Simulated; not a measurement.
# A breaking trace: 1-atom Au bridge, between Au (111) faces with pyramids, part 6 of 7

When does the contact break, and what does it conduct before?

The experiment to be reproduced. Chains of single gold atoms pulled in an STM with a force sensor at low temperature conduct close to 1 G0 and break at 1.5 ± 0.3 nN (Rubio-Bollinger et al., Phys. Rev. Lett. (2001), arXiv:cond-mat/0105277).

DFT PBE, plane waves, PAW; relaxation of a junction, electrodes held but for their tips (the session's first sound run).

So far, conductance of the junction (G₀): step 3 (transmission, displacement 0 Å) 0.936; step 7 (displacement 0.6 Å) 0.924; step 9 (displacement 0.9 Å) 0.221; step 11 (displacement 1.2 Å) 0.107; step 13 (displacement 1.5 Å) 0.0532.

### Step 14. Relaxation of the scattering region, displacement 1.9 Å

This step: DFT PBE, plane waves, PAW; relaxation of a junction, electrodes held but for their tips.

The electrodes are moved to a displacement of 1.9 Å, starting from the last relaxed geometry, with the added length put in thirds behind each tip atom and into one gap between the tips; the free atoms then relax.

The cell differs from the one that the last finished run ended in (c 28.075 → 28.475 Å).

Input file input.yaml:

```yaml
crystal:
  lattice:
    - [8.8246926292, 0.0, 0.0]
    - [4.4123463146, 7.6424079975, 0.0]
    - [0.0, 0.0, 28.4745608592]
  atoms:
    - { symbol: Au, position: [0.722222222, 0.722222222, 0.0] }
    - { symbol: Au, position: [0.722222222, 0.055555556, 0.0] }
    - { symbol: Au, position: [0.722222222, 0.388888889, 0.0] }
    - { symbol: Au, position: [0.055555556, 0.722222222, 0.0] }
    - { symbol: Au, position: [0.055555556, 0.055555556, 0.0] }
    - { symbol: Au, position: [0.055555556, 0.388888889, 0.0] }
    - { symbol: Au, position: [0.388888889, 0.722222222, 0.0] }
    - { symbol: Au, position: [0.388888889, 0.055555556, 0.0] }
    - { symbol: Au, position: [0.388888889, 0.388888889, 0.0] }
    - { symbol: Au, position: [0.833333333, 0.833333333, 0.084348171] }
    - { symbol: Au, position: [0.833333333, 0.166666667, 0.084348171] }
    - { symbol: Au, position: [0.833333333, 0.5, 0.084348171] }
    - { symbol: Au, position: [0.166666667, 0.833333333, 0.084348171] }
    - { symbol: Au, position: [0.166666667, 0.166666667, 0.084348171] }
    - { symbol: Au, position: [0.166666667, 0.5, 0.084348171] }
    - { symbol: Au, position: [0.5, 0.833333333, 0.084348171] }
    - { symbol: Au, position: [0.5, 0.166666667, 0.084348171] }
    - { symbol: Au, position: [0.5, 0.5, 0.084348171] }
    - { symbol: Au, position: [0.944444444, 0.944444444, 0.168696341] }
    - { symbol: Au, position: [0.944444444, 0.277777778, 0.168696341] }
    - { symbol: Au, position: [0.944444444, 0.611111112, 0.168696341] }
    - { symbol: Au, position: [0.277777778, 0.944444444, 0.168696341] }
    - { symbol: Au, position: [0.277777778, 0.277777778, 0.168696341] }
    - { symbol: Au, position: [0.277777778, 0.611111111, 0.168696341] }
    - { symbol: Au, position: [0.611111112, 0.944444444, 0.168696341] }
    - { symbol: Au, position: [0.611111111, 0.277777778, 0.168696341] }
    - { symbol: Au, position: [0.611111111, 0.611111111, 0.168696341] }
    - { symbol: Au, position: [0.388311843, 0.388311843, 0.246391717] }
    - { symbol: Au, position: [0.723376315, 0.388311843, 0.246391717] }
    - { symbol: Au, position: [0.388311843, 0.723376315, 0.246391717] }
    - { symbol: Au, position: [0.5, 0.5, 0.325551001] }
    - { symbol: Au, position: [0.5, 0.5, 0.414942494] }
    - { symbol: Au, position: [0.5, 0.5, 0.591565898] }
    - { symbol: Au, position: [0.613619875, 0.613619875, 0.669377945] }
    - { symbol: Au, position: [0.272760251, 0.613619875, 0.669377945] }
    - { symbol: Au, position: [0.613619875, 0.272760251, 0.669377945] }
    - { symbol: Au, position: [0.388888889, 0.388888889, 0.746955487] }
    - { symbol: Au, position: [0.388888889, 0.722222222, 0.746955487] }
    - { symbol: Au, position: [0.388888889, 0.055555556, 0.746955487] }
    - { symbol: Au, position: [0.722222222, 0.388888889, 0.746955487] }
    - { symbol: Au, position: [0.722222222, 0.722222222, 0.746955487] }
    - { symbol: Au, position: [0.722222222, 0.055555556, 0.746955487] }
    - { symbol: Au, position: [0.055555556, 0.388888889, 0.746955487] }
    - { symbol: Au, position: [0.055555556, 0.722222222, 0.746955487] }
    - { symbol: Au, position: [0.055555556, 0.055555556, 0.746955487] }
    - { symbol: Au, position: [0.5, 0.5, 0.831303659] }
    - { symbol: Au, position: [0.5, 0.833333333, 0.831303659] }
    - { symbol: Au, position: [0.5, 0.166666667, 0.831303659] }
    - { symbol: Au, position: [0.833333333, 0.5, 0.831303659] }
    - { symbol: Au, position: [0.833333333, 0.833333333, 0.831303659] }
    - { symbol: Au, position: [0.833333333, 0.166666667, 0.831303659] }
    - { symbol: Au, position: [0.166666667, 0.5, 0.831303659] }
    - { symbol: Au, position: [0.166666667, 0.833333333, 0.831303659] }
    - { symbol: Au, position: [0.166666667, 0.166666667, 0.831303659] }
    - { symbol: Au, position: [0.611111111, 0.611111111, 0.915651829] }
    - { symbol: Au, position: [0.611111112, 0.944444444, 0.915651829] }
    - { symbol: Au, position: [0.611111111, 0.277777778, 0.915651829] }
    - { symbol: Au, position: [0.944444444, 0.611111112, 0.915651829] }
    - { symbol: Au, position: [0.944444444, 0.944444444, 0.915651829] }
    - { symbol: Au, position: [0.944444444, 0.277777778, 0.915651829] }
    - { symbol: Au, position: [0.277777778, 0.611111111, 0.915651829] }
    - { symbol: Au, position: [0.277777778, 0.944444444, 0.915651829] }
    - { symbol: Au, position: [0.277777778, 0.277777778, 0.915651829] }
kpoints:
  mp_grid: { grid: [2, 2, 1] }
scf:
  occupations: { method: fermi_dirac, width: 0.1 }
hamiltonian:
  xc: pbe
relax:
  constraints:
    - { sites: [0, 1, 2, 3, 4, 5, 6, 7, 8, 9, 10, 11, 12, 13, 14, 15, 16, 17, 18, 19, 20, 21, 22, 23, 24, 25, 26, 36, 37, 38, 39, 40, 41, 42, 43, 44, 45, 46, 47, 48, 49, 50, 51, 52, 53, 54, 55, 56, 57, 58, 59, 60, 61, 62] }
  f_tol: 0.05
  max_steps: 45
```

Launch:

```console
$ dft run input.yaml --threads 16 --pin off --max-ram 61440MiB --backend cuda --events-out ev --progress --plain --runs-dir out --max-vram 78GiB
```

Numbers of over 12 decimals in the logs are rounded to 6 here.

What it wrote:

```text
[...]
Crystal: 63 atoms, lattice volume = 1920.379 Å³
Basis set: ecut = 420 eV, 37505 PW (Γ), exchange–correlation on 120×120×384 points (8 copies of the dense FFT grid, shifted against one another)
Bands: 719, of which v1, the nominal top of the filled ones, is band 599 counted from 1 (598 counted from 0)
Symmetry: 6 space group operations
[...]
k-points: 2 of 4
[...]
- { symbol: Au, position: [0.055556, 0.055556, 0.0] }
    - { symbol: Au, position: [0.055556, 0.388889, 0.0] }
    - { symbol: Au, position: [0.388889, 0.722222, 0.0] }
    - { symbol: Au, position: [0.388889, 0.055556, 0.0] }
    - { symbol: Au, position: [0.388889, 0.388889, 0.0] }
    - { symbol: Au, position: [0.833333, 0.833333, 0.084348] }
[...]
- { symbol: Au, position: [0.944444, 0.277778, 0.915652] }
    - { symbol: Au, position: [0.277778, 0.611111111, 0.915652] }
    - { symbol: Au, position: [0.277778, 0.944444, 0.915652] }
    - { symbol: Au, position: [0.277777778, 0.277778, 0.915652] }
[key lines of the parts left out:]
SCF converged after 7 iterations
```

The job ended after 4 s (1 × NVIDIA GB200 with 16 threads of Arm Neoverse V2, shared host; peak memory 1.6 GiB).

The largest force component on a free atom ends at 0.015 eV/Å, under the limit of 0.05. The apex atoms end 7.85 Å apart, and their nearest bridge atoms lie at 2.54 Å (Au–Au) and 5.31 Å (Au–Au).

### Step 15. Transmission between the leads, displacement 1.9 Å

This step: DFT PBE, plane waves, PAW; transmission of a junction between electrodes.

The transmission is computed for this geometry in the same way.

Input file input.yaml:

```yaml
crystal:
  lattice:
    - [8.8246926292, 0.0, 0.0]
    - [4.4123463146, 7.6424079975, 0.0]
    - [0.0, 0.0, 28.4745608592]
  atoms:
    - { symbol: Au, position: [0.722222222, 0.722222222, 0.0] }
    - { symbol: Au, position: [0.722222222, 0.055555556, 0.0] }
    - { symbol: Au, position: [0.722222222, 0.388888889, 0.0] }
    - { symbol: Au, position: [0.055555556, 0.722222222, 0.0] }
    - { symbol: Au, position: [0.0555555557, 0.0555555557, 0.0] }
    - { symbol: Au, position: [0.0555555557, 0.3888888887, 0.0] }
    - { symbol: Au, position: [0.388888889, 0.722222222, 0.0] }
    - { symbol: Au, position: [0.3888888887, 0.0555555557, 0.0] }
    - { symbol: Au, position: [0.388888889, 0.388888889, 0.0] }
    - { symbol: Au, position: [0.8333333333, 0.8333333333, 0.084348171] }
    - { symbol: Au, position: [0.833333333, 0.166666667, 0.084348171] }
    - { symbol: Au, position: [0.833333333, 0.5, 0.084348171] }
    - { symbol: Au, position: [0.166666667, 0.833333333, 0.084348171] }
    - { symbol: Au, position: [0.1666666667, 0.1666666667, 0.084348171] }
    - { symbol: Au, position: [0.166666667, 0.5, 0.084348171] }
    - { symbol: Au, position: [0.5, 0.833333333, 0.084348171] }
    - { symbol: Au, position: [0.5, 0.166666667, 0.084348171] }
    - { symbol: Au, position: [0.5, 0.5, 0.084348171] }
    - { symbol: Au, position: [0.944444444, 0.944444444, 0.168696341] }
    - { symbol: Au, position: [0.944444444, 0.277777778, 0.168696341] }
    - { symbol: Au, position: [0.944444444, 0.611111112, 0.168696341] }
    - { symbol: Au, position: [0.277777778, 0.944444444, 0.168696341] }
    - { symbol: Au, position: [0.277777778, 0.277777778, 0.168696341] }
    - { symbol: Au, position: [0.277777778, 0.611111111, 0.168696341] }
    - { symbol: Au, position: [0.611111112, 0.944444444, 0.168696341] }
    - { symbol: Au, position: [0.611111111, 0.277777778, 0.168696341] }
    - { symbol: Au, position: [0.611111111, 0.611111111, 0.168696341] }
    - { symbol: Au, position: [0.3881866594, 0.3881866594, 0.2463285405] }
    - { symbol: Au, position: [0.7236266812, 0.3881866594, 0.2463285405] }
    - { symbol: Au, position: [0.3881866594, 0.7236266812, 0.2463285405] }
    - { symbol: Au, position: [0.5, 0.5, 0.3206436039] }
    - { symbol: Au, position: [0.5, 0.5, 0.4099059082] }
    - { symbol: Au, position: [0.5, 0.5, 0.5964887544] }
    - { symbol: Au, position: [0.613831489, 0.613831489, 0.6694152646] }
    - { symbol: Au, position: [0.2723370219, 0.613831489, 0.6694152646] }
    - { symbol: Au, position: [0.613831489, 0.2723370219, 0.6694152646] }
    - { symbol: Au, position: [0.388888889, 0.388888889, 0.746955487] }
    - { symbol: Au, position: [0.388888889, 0.722222222, 0.746955487] }
    - { symbol: Au, position: [0.3888888887, 0.0555555557, 0.746955487] }
    - { symbol: Au, position: [0.722222222, 0.388888889, 0.746955487] }
    - { symbol: Au, position: [0.722222222, 0.722222222, 0.746955487] }
    - { symbol: Au, position: [0.722222222, 0.055555556, 0.746955487] }
    - { symbol: Au, position: [0.0555555557, 0.3888888887, 0.746955487] }
    - { symbol: Au, position: [0.055555556, 0.722222222, 0.746955487] }
    - { symbol: Au, position: [0.0555555557, 0.0555555557, 0.746955487] }
    - { symbol: Au, position: [0.5, 0.5, 0.831303659] }
    - { symbol: Au, position: [0.5, 0.833333333, 0.831303659] }
    - { symbol: Au, position: [0.5, 0.166666667, 0.831303659] }
    - { symbol: Au, position: [0.833333333, 0.5, 0.831303659] }
    - { symbol: Au, position: [0.8333333333, 0.8333333333, 0.831303659] }
    - { symbol: Au, position: [0.833333333, 0.166666667, 0.831303659] }
    - { symbol: Au, position: [0.166666667, 0.5, 0.831303659] }
    - { symbol: Au, position: [0.166666667, 0.833333333, 0.831303659] }
    - { symbol: Au, position: [0.1666666667, 0.1666666667, 0.831303659] }
    - { symbol: Au, position: [0.611111111, 0.611111111, 0.915651829] }
    - { symbol: Au, position: [0.611111112, 0.944444444, 0.915651829] }
    - { symbol: Au, position: [0.611111111, 0.277777778, 0.915651829] }
    - { symbol: Au, position: [0.944444444, 0.611111112, 0.915651829] }
    - { symbol: Au, position: [0.944444444, 0.944444444, 0.915651829] }
    - { symbol: Au, position: [0.944444444, 0.277777778, 0.915651829] }
    - { symbol: Au, position: [0.277777778, 0.611111111, 0.915651829] }
    - { symbol: Au, position: [0.277777778, 0.944444444, 0.915651829] }
    - { symbol: Au, position: [0.277777778, 0.277777778, 0.915651829] }
kpoints:
  mp_grid: { grid: [4, 4, 1] }
scf:
  occupations: { method: fermi_dirac, width: 0.1 }
hamiltonian:
  xc: pbe
output:
  transmission:
    leads: [[54, 0]]
    e_range: [-0.42, 0.42]
    de: 0.035
    kmesh: [4, 4]
  write_potential: true
  write_density: true
  volumetric_format: npy
```

What it wrote:

```text
[...]
Crystal: 63 atoms, lattice volume = 1920.379 Å³
Basis set: ecut = 420 eV, 37505 PW (Γ)
Bands: 719, of which v1, the nominal top of the filled ones, is band 599 counted from 1 (598 counted from 0)
Symmetry: 6 space group operations
[...]
k-points: 4 of 16 (time reversal used)
[...]
transmission: 160 of 160 steps passed
[...]
SCF converged after 9 iterations
[...]
--- Transmission ---
  basis      : 595 plane waves across, 40 finite elements along
  points     : 4, standing for a mesh of 4 x 4
  on the GPU : 4 of these points
[...]
filled         : 6.4 meV over the level at which it is neutral
    channels       : 7.687500e0 a spin
[...]
junction   : crystal 0 to crystal 0, -0.50 to 25.57 Å
    transmission   : 2.114846e-2 a spin
[...]
resistance     : 4.0948e-1 Ω µm² beyond half of each lead's own
```

It took 74 s on 1 × NVIDIA GB200 with 16 threads; peak memory 6.3 GiB.

The conductance is 0.0212 G₀. The conductance is 0.40 times that of the last run that gave one. The lead's Hamiltonian steps by 50.5 meV, which the program calls too much for a lead. The largest term of the program's error estimate is 27 %, from the steps of its leads' Hamiltonians or their offsets.

### Step 16. Relaxing the junction, displacement 2.4 Å

This step: DFT PBE, plane waves, PAW; relaxation of a junction, electrodes held but for their tips.

The electrodes are moved to a displacement of 2.4 Å, starting from the last relaxed geometry, with the added length put in thirds behind each tip atom and into one gap between the tips; the free atoms then relax.

The cell differs from the one that the last finished run ended in (c 28.475 → 28.975 Å).

Input file input.yaml:

```yaml
crystal:
  lattice:
    - [8.8246926292, 0.0, 0.0]
    - [4.4123463146, 7.6424079975, 0.0]
    - [0.0, 0.0, 28.9745608592]
  atoms:
    - { symbol: Au, position: [0.722222222, 0.722222222, 0.0] }
    - { symbol: Au, position: [0.722222222, 0.055555556, 0.0] }
    - { symbol: Au, position: [0.722222222, 0.388888889, 0.0] }
    - { symbol: Au, position: [0.055555556, 0.722222222, 0.0] }
    - { symbol: Au, position: [0.055555556, 0.055555556, 0.0] }
    - { symbol: Au, position: [0.055555556, 0.388888889, 0.0] }
    - { symbol: Au, position: [0.388888889, 0.722222222, 0.0] }
    - { symbol: Au, position: [0.388888889, 0.055555556, 0.0] }
    - { symbol: Au, position: [0.388888889, 0.388888889, 0.0] }
    - { symbol: Au, position: [0.833333333, 0.833333333, 0.082892615] }
    - { symbol: Au, position: [0.833333333, 0.166666667, 0.082892615] }
    - { symbol: Au, position: [0.833333333, 0.5, 0.082892615] }
    - { symbol: Au, position: [0.166666667, 0.833333333, 0.082892615] }
    - { symbol: Au, position: [0.166666667, 0.166666667, 0.082892615] }
    - { symbol: Au, position: [0.166666667, 0.5, 0.082892615] }
    - { symbol: Au, position: [0.5, 0.833333333, 0.082892615] }
    - { symbol: Au, position: [0.5, 0.166666667, 0.082892615] }
    - { symbol: Au, position: [0.5, 0.5, 0.082892615] }
    - { symbol: Au, position: [0.944444444, 0.944444444, 0.16578523] }
    - { symbol: Au, position: [0.944444444, 0.277777778, 0.16578523] }
    - { symbol: Au, position: [0.944444444, 0.611111112, 0.16578523] }
    - { symbol: Au, position: [0.277777778, 0.944444444, 0.16578523] }
    - { symbol: Au, position: [0.277777778, 0.277777778, 0.16578523] }
    - { symbol: Au, position: [0.277777778, 0.611111111, 0.16578523] }
    - { symbol: Au, position: [0.611111112, 0.944444444, 0.16578523] }
    - { symbol: Au, position: [0.611111111, 0.277777778, 0.16578523] }
    - { symbol: Au, position: [0.611111111, 0.611111111, 0.16578523] }
    - { symbol: Au, position: [0.388186659, 0.388186659, 0.242077768] }
    - { symbol: Au, position: [0.723626681, 0.388186659, 0.242077768] }
    - { symbol: Au, position: [0.388186659, 0.723626681, 0.242077768] }
    - { symbol: Au, position: [0.5, 0.5, 0.320862584] }
    - { symbol: Au, position: [0.5, 0.5, 0.408584532] }
    - { symbol: Au, position: [0.5, 0.5, 0.597699781] }
    - { symbol: Au, position: [0.613831489, 0.613831489, 0.675120006] }
    - { symbol: Au, position: [0.272337022, 0.613831489, 0.675120006] }
    - { symbol: Au, position: [0.613831489, 0.272337022, 0.675120006] }
    - { symbol: Au, position: [0.388888889, 0.388888889, 0.751322154] }
    - { symbol: Au, position: [0.388888889, 0.722222222, 0.751322154] }
    - { symbol: Au, position: [0.388888889, 0.055555556, 0.751322154] }
    - { symbol: Au, position: [0.722222222, 0.388888889, 0.751322154] }
    - { symbol: Au, position: [0.722222222, 0.722222222, 0.751322154] }
    - { symbol: Au, position: [0.722222222, 0.055555556, 0.751322154] }
    - { symbol: Au, position: [0.055555556, 0.388888889, 0.751322154] }
    - { symbol: Au, position: [0.055555556, 0.722222222, 0.751322154] }
    - { symbol: Au, position: [0.055555556, 0.055555556, 0.751322154] }
    - { symbol: Au, position: [0.5, 0.5, 0.83421477] }
    - { symbol: Au, position: [0.5, 0.833333333, 0.83421477] }
    - { symbol: Au, position: [0.5, 0.166666667, 0.83421477] }
    - { symbol: Au, position: [0.833333333, 0.5, 0.83421477] }
    - { symbol: Au, position: [0.833333333, 0.833333333, 0.83421477] }
    - { symbol: Au, position: [0.833333333, 0.166666667, 0.83421477] }
    - { symbol: Au, position: [0.166666667, 0.5, 0.83421477] }
    - { symbol: Au, position: [0.166666667, 0.833333333, 0.83421477] }
    - { symbol: Au, position: [0.166666667, 0.166666667, 0.83421477] }
    - { symbol: Au, position: [0.611111111, 0.611111111, 0.917107385] }
    - { symbol: Au, position: [0.611111112, 0.944444444, 0.917107385] }
    - { symbol: Au, position: [0.611111111, 0.277777778, 0.917107385] }
    - { symbol: Au, position: [0.944444444, 0.611111112, 0.917107385] }
    - { symbol: Au, position: [0.944444444, 0.944444444, 0.917107385] }
    - { symbol: Au, position: [0.944444444, 0.277777778, 0.917107385] }
    - { symbol: Au, position: [0.277777778, 0.611111111, 0.917107385] }
    - { symbol: Au, position: [0.277777778, 0.944444444, 0.917107385] }
    - { symbol: Au, position: [0.277777778, 0.277777778, 0.917107385] }
kpoints:
  mp_grid: { grid: [2, 2, 1] }
scf:
  occupations: { method: fermi_dirac, width: 0.1 }
hamiltonian:
  xc: pbe
relax:
  constraints:
    - { sites: [0, 1, 2, 3, 4, 5, 6, 7, 8, 9, 10, 11, 12, 13, 14, 15, 16, 17, 18, 19, 20, 21, 22, 23, 24, 25, 26, 36, 37, 38, 39, 40, 41, 42, 43, 44, 45, 46, 47, 48, 49, 50, 51, 52, 53, 54, 55, 56, 57, 58, 59, 60, 61, 62] }
  f_tol: 0.05
  max_steps: 45
```

What it wrote:

```text
[...]
Crystal: 63 atoms, lattice volume = 1954.099 Å³
Basis set: ecut = 420 eV, 38215 PW (Γ), exchange–correlation on 120×120×400 points (8 copies of the dense FFT grid, shifted against one another)
Bands: 719, of which v1, the nominal top of the filled ones, is band 599 counted from 1 (598 counted from 0)
Symmetry: 6 space group operations
[...]
k-points: 2 of 4
[...]
- { symbol: Au, position: [0.055556, 0.722222222, 0.0] }
    - { symbol: Au, position: [0.055556, 0.055556, 0.0] }
    - { symbol: Au, position: [0.055556, 0.388889, 0.0] }
    - { symbol: Au, position: [0.388889, 0.722222222, 0.0] }
    - { symbol: Au, position: [0.388889, 0.055556, 0.0] }
    - { symbol: Au, position: [0.388889, 0.388889, 0.0] }
[...]
- { symbol: Au, position: [0.944444, 0.277778, 0.917107385] }
    - { symbol: Au, position: [0.277777778, 0.611111, 0.917107385] }
    - { symbol: Au, position: [0.277778, 0.944444444, 0.917107385] }
    - { symbol: Au, position: [0.277778, 0.277778, 0.917107385] }
[key lines of the parts left out:]
SCF converged after 7 iterations
```

The job ended after 5.2 s (1 × NVIDIA GB200 with 16 threads; peak memory 1.6 GiB; 11 s of CPU time).

The largest force component on a free atom ends at 0.023 eV/Å, under the limit of 0.05. The apex atoms end 8.36 Å apart, and their nearest bridge atoms lie at 2.54 Å (Au–Au) and 5.83 Å (Au–Au).

### Step 17. The series together

Times are for 1 × NVIDIA GB200 with 16 threads of Arm Neoverse V2, shared host. The runs compared:

| no. | displacement (Å) | energy at zero smearing less the lowest (eV) | time | memory (GiB) |
| --- | --- | --- | --- | --- |
| 1 | 0 | 0 | 4.3 s | 1.6 |
| 2 | 0.3 | 0.2894 | 6.3 s | 1.7 |
| 3 | 0.6 | 0.6306 | 6 s | 1.6 |
| 4 | 0.9 | 0.6789 | 8.6 s | 1.7 |
| 5 | 1.2 | 0.7157 | 4.9 s | 1.6 |
| 6 | 1.5 | 0.7324 | 5.1 s | 1.5 |
| 7 | 1.9 | 0.7430 | 4 s | 1.6 |
| 8 | 2.4 | 0.7475 | 5.2 s | 1.6 |

[end of part 6 of 7]

[Logs are printed without paths, hosts, clocks, repeated set-up lines and the standing remarks that a program may print on its own settings, such as how far it seeks lower states.]

[Hosts, paths, dates, database ids (printed as entryN), source tags and the programs' standing remarks are cut or masked in the printed files.]
